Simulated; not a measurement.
# Cost against accuracy in the optics of TiSe2 (model structure)

How far do the settings move the optical read-outs of TiSe2 (model structure)? The structure is a model built here, which may or may not match a known phase.

Method: DFT, PBE, plane-wave PAW, default files, scalar-relativistic, independent-particle optical response without local fields.

Most raw output is cut from this account.

**1. The structure**

The cell holds 3 atoms: 2 Se and 1 Ti. Its edges and angles: a = 3.496 Å, b = 3.496 Å, c = 30.123 Å, α = 90.0°, β = 90.0°, γ = 60.0°. All Te replaced by Se in a single layer of TiTe2. Vacuum lies along c. The height across the vacuum is the one that the program set for its solve, not the one typed.

**2. Relaxation**

Spectra hang on bond lengths, so the cell is first brought to its minimum.

This step: DFT, PBE, plane-wave PAW, default files, scalar-relativistic, relaxation.

input.yaml reads:

```yaml
crystal:
  lattice:
    - [3.49632385, 0.0, 0.0]
    - [1.74816193, 3.02790528, 0.0]
    - [0.0, 0.0, 19.4153488]
  atoms:
    - { symbol: Se, position: [0.0, 0.0, 0.58141877] }
    - { symbol: Se, position: [0.66666667, 0.66666667, 0.41858123] }
    - { symbol: Ti, position: [0.33333333, 0.33333333, 0.5] }
  periodic: [true, true, false]
kpoints:
  mp_grid: { grid: [9, 9, 1] }
scf:
  occupations: { method: fermi_dirac, width: 0.05 }
hamiltonian:
  xc: pbe
  pseudopotentials: { kind: paw }
output:
  forces: true
  stress: true
relax:
  f_tol: 0.02
  max_steps: 50
  cell: {}
```

Started as:

```console
> dft run input.yaml --threads 4 --pin off --max-ram 8192MiB --backend cpu --events-out ev --progress --plain --runs-dir out
```

The job ended after 9.6 s (4 threads of AMD EPYC 7R13 (Zen 3), shared host; peak memory 0.75 GiB; 30 s of CPU time).

With the open boundary the program solves in a cell lengthened to 30.1 Å along the normal; volumes below are of that cell.

Step by step:

```
step  energy less that of the first step (eV)  largest force component (eV/Å)  volume (Å³)
   1                                   0.0000                          0.1484       318.90
   2                                  -0.0078                          0.1796       326.92
   3                                  -0.0105                          0.0306       325.92
   4                                  -0.0108                          0.0005       326.96
  5*                                  -0.0109                          0.0005       326.96
```

Relaxation steps marked * repeat the geometry before them on a plane-wave basis chosen anew for their cell, so energy and pressure can jump there.

The run keeps the 12 symmetry operations that it works with, so distortions that break them were not tested.

```
cell as run  before  after  change
      a (Å)   3.496  3.540  +1.3 %
      b (Å)   3.496  3.540  +1.3 %
```

The atoms that moved most (Å, along periodic axes as changes of fractional coordinates times the final cell, across vacuum about the mean position):

```
atom     dx     dy      dz  length
 Se1  0.000  0.000  -0.033   0.033
 Se2  0.000  0.000   0.033   0.033
```

The relaxed structure:

```cif
data_structure
_symmetry_space_group_name_H-M 'P 1'
_symmetry_Int_Tables_number 1
_cell_length_a 3.5402
_cell_length_b 3.5402
_cell_length_c 30.1231
_cell_angle_alpha 90.000
_cell_angle_beta 90.000
_cell_angle_gamma 60.000
_cell_volume 326.96
loop_
_atom_site_label
_atom_site_type_symbol
_atom_site_fract_x
_atom_site_fract_y
_atom_site_fract_z
_atom_site_occupancy
Se1 Se 0.00000 0.00000 0.37364 1
Se2 Se 0.66667 0.66667 0.27089 1
Ti3 Ti 0.33333 0.33333 0.32227 1
```

The relaxation ends with a largest force component of 4.8e-4 eV/Å.

**3. Spectrum**

With the density converged, the vertical transitions are summed over the zone.

This step: DFT, PBE, plane-wave PAW, default files, scalar-relativistic, independent-particle optical response without local fields.

input.yaml reads:

```yaml
crystal:
  lattice:
    - [3.540217063, -2.9e-09, 0.0]
    - [1.770108534, 3.06591791, 0.0]
    - [0.0, 0.0, 18.1]
  atoms:
    - { symbol: Se, position: [0.0, 0.0, 0.5854994763] }
    - { symbol: Se, position: [0.6666666667, 0.6666666667, 0.4145005237] }
    - { symbol: Ti, position: [0.3333333333, 0.3333333333, 0.5] }
kpoints:
  mp_grid: { grid: [11, 11, 1] }
scf:
  occupations: { method: fermi_dirac, width: 0.1 }
hamiltonian:
  xc: pbe
  pseudopotentials: { kind: paw }
output:
  optics:
    e_range: [0, 12]
    de: 0.05
    sigma: 0.1
    drude_damping: 0.03
    nscf_kmesh: { grid: [21, 21, 1] }
    bands: { spectra_wanted_up_to: 12 }
```

It took 44 s on 4 threads; peak memory 1.6 GiB.

This step gave:

* strongest absorbance peak: 1.175 eV
* peak absorbance: 18.43 %
* bands summed: 60
* spectra valid up to: 18.41 eV
* program's estimate of the k-sum error in Im epsilon: 0.33 %
* electrons in the f-sum: 19.07

The absorbance of the free sheet, E ∥ x or y has structure finer than the step of the table below, so its rows give means over 0.25 eV, whole bins alone (the curve runs from 0.3 to 12 eV). Peaks (eV: height): 1.200: 18.2, 3.600: 17.6, 4.700: 13.2, 5.300: 10.1, 7.450: 8.48, 9.500: 15.8, 11.850: 10.8.

Absorbance of the free sheet, E ∥ x or y against photon energy; means over each step:

photon energy (eV), absorbance of the free sheet, E ∥ x or y (%) and a bar from the least value:
```
     0.50        1.7 
     0.75        3.7 ####
     1.00        9.6 #################
     1.25       14.8 #############################
     1.50        6.4 ##########
     1.75        3.8 ####
     2.00        3.0 ###
     2.25        3.5 ####
     2.50        6.1 ##########
     2.75        5.7 #########
     3.00        5.5 ########
     3.25        8.9 ################
     3.50       15.3 ##############################
     3.75       14.7 #############################
     4.00       11.4 #####################
     4.25       11.7 ######################
     4.50       12.0 #######################
     4.75       12.1 #######################
     5.00        8.7 ###############
     5.25        9.1 ################
     5.50        6.6 ###########
     5.75        4.7 #######
     6.00        3.9 #####
     6.25        4.3 ######
     6.50        2.4 #
     6.75        2.9 ###
     7.00        4.1 #####
     7.25        6.6 ###########
     7.50        8.0 ##############
     7.75        6.4 ##########
     8.00        9.0 ################
     8.25        9.6 #################
     8.50        9.5 #################
     8.75       11.1 #####################
     9.00       12.3 #######################
     9.25       12.4 ########################
     9.50       15.2 ##############################
     9.75       13.4 ##########################
    10.00       12.7 ########################
    10.25       13.0 #########################
    10.50       10.7 ####################
    10.75        9.8 ##################
    11.00        9.8 ##################
    11.25        9.5 #################
    11.50        8.0 ##############
    11.75        9.4 #################
```

**4. Line width, 0.2 eV**

Only the lines' width or shape changes, not the transitions.

input.yaml: that of step 3 with these lines changed.

```diff
@@ -20,3 +20,3 @@
     de: 0.05
-    sigma: 0.1
+    sigma: 0.2
     drude_damping: 0.03
```

Elapsed: 46 s, on 4 threads; peak memory 1.5 GiB; 2.9 min of CPU time.

This step gave:

* strongest absorbance peak: 3.617 eV
* peak absorbance: 15.82 %
* bands summed: 61
* spectra valid up to: 18.27 eV
* program's estimate of the k-sum error in Im epsilon: 0.13 %
* electrons in the f-sum: 19.13

The absorbance of the free sheet has structure finer than the step of the table below, so its rows give means over 0.25 eV, whole bins alone (the curve runs from 0.3 to 12 eV). Peaks (eV: height): base run 1.200: 18.2, 3.600: 17.6, 4.700: 13.2, 5.300: 10.1, 7.450: 8.48, 9.500: 15.8, 11.850: 10.8; line width, 0.2 eV 1.200: 14.5, 3.600: 15.8, 9.550: 14.7.

The runs together. The absorbance of the free sheet by photon energy; means over each step:

```
photon energy (eV)  base run (%)  line width, 0.2 eV (%)
              0.50          1.75                    2.10
              0.75          3.70                    3.90
              1.00          9.57                    9.73
              1.25          14.8                    13.4
              1.50          6.37                    7.52
              1.75          3.77                    4.07
              2.00          2.99                    3.16
              2.25          3.49                    3.81
              2.50          6.11                    5.63
              2.75          5.68                    5.72
              3.00          5.53                    6.04
              3.25          8.87                    9.27
              3.50          15.3                    14.4
              3.75          14.7                    14.6
              4.00          11.4                    11.9
              4.25          11.7                    11.7
              4.50          12.0                    12.0
              4.75          12.1                    11.6
              5.00          8.68                    9.24
              5.25          9.12                    8.64
              5.50          6.61                    6.87
              5.75          4.73                    4.89
              6.00          3.88                    4.12
              6.25          4.28                    3.88
              6.50          2.42                    2.77
              6.75          2.90                    2.97
              7.00          4.13                    4.26
              7.25          6.64                    6.52
              7.50          8.04                    7.64
              7.75          6.43                    7.07
              8.00          8.96                    8.63
              8.25          9.56                    9.48
              8.50          9.53                    9.76
              8.75          11.1                    11.0
              9.00          12.3                    12.1
              9.25          12.4                    12.9
              9.50          15.2                    14.5
              9.75          13.4                    13.6
             10.00          12.7                    12.9
             10.25          13.0                    12.6
             10.50          10.7                    10.9
             10.75          9.84                    9.95
             11.00          9.84                    9.81
             11.25          9.50                    9.37
             11.50          8.02                    8.39
             11.75          9.40                    9.31
```

The strongest peak, at 1.18 eV before, now lies at 3.62 eV (another peak of like height takes the lead), at about the same cost.

**5. Summary of results**

```yaml
strongest_absorbance_peak: 1.18 eV
peak_absorbance: 18.4 %
```

In the base run the highest peak of the absorbance, the carriers’ rise at the lowest energies apart, is 18.4 % of normally incident light, at 1.18 eV (E ∥ x, up to 12 eV). The carriers' damping of 0.03 eV is typed, not computed; it shapes the response at the lowest energies. The run has no spin polarisation; magnetic order or correlation, untested here, could change the spectrum. In the base run the cell is 18.1 Å high, and the in-plane polarisability is (ε − 1) times that height over 4π; a run in another cell uses its own height. The Fermi-Dirac width of 0.1 eV acts as an electron temperature of 1200 K in the carriers' term.

[Logs are printed without paths, hosts, clocks, repeated set-up lines and the standing remarks that a program may print on its own settings, such as how far it seeks lower states.]

[Hosts, paths, dates, database ids (printed as entryN), source tags and the programs' standing remarks are cut or masked in the printed files.]
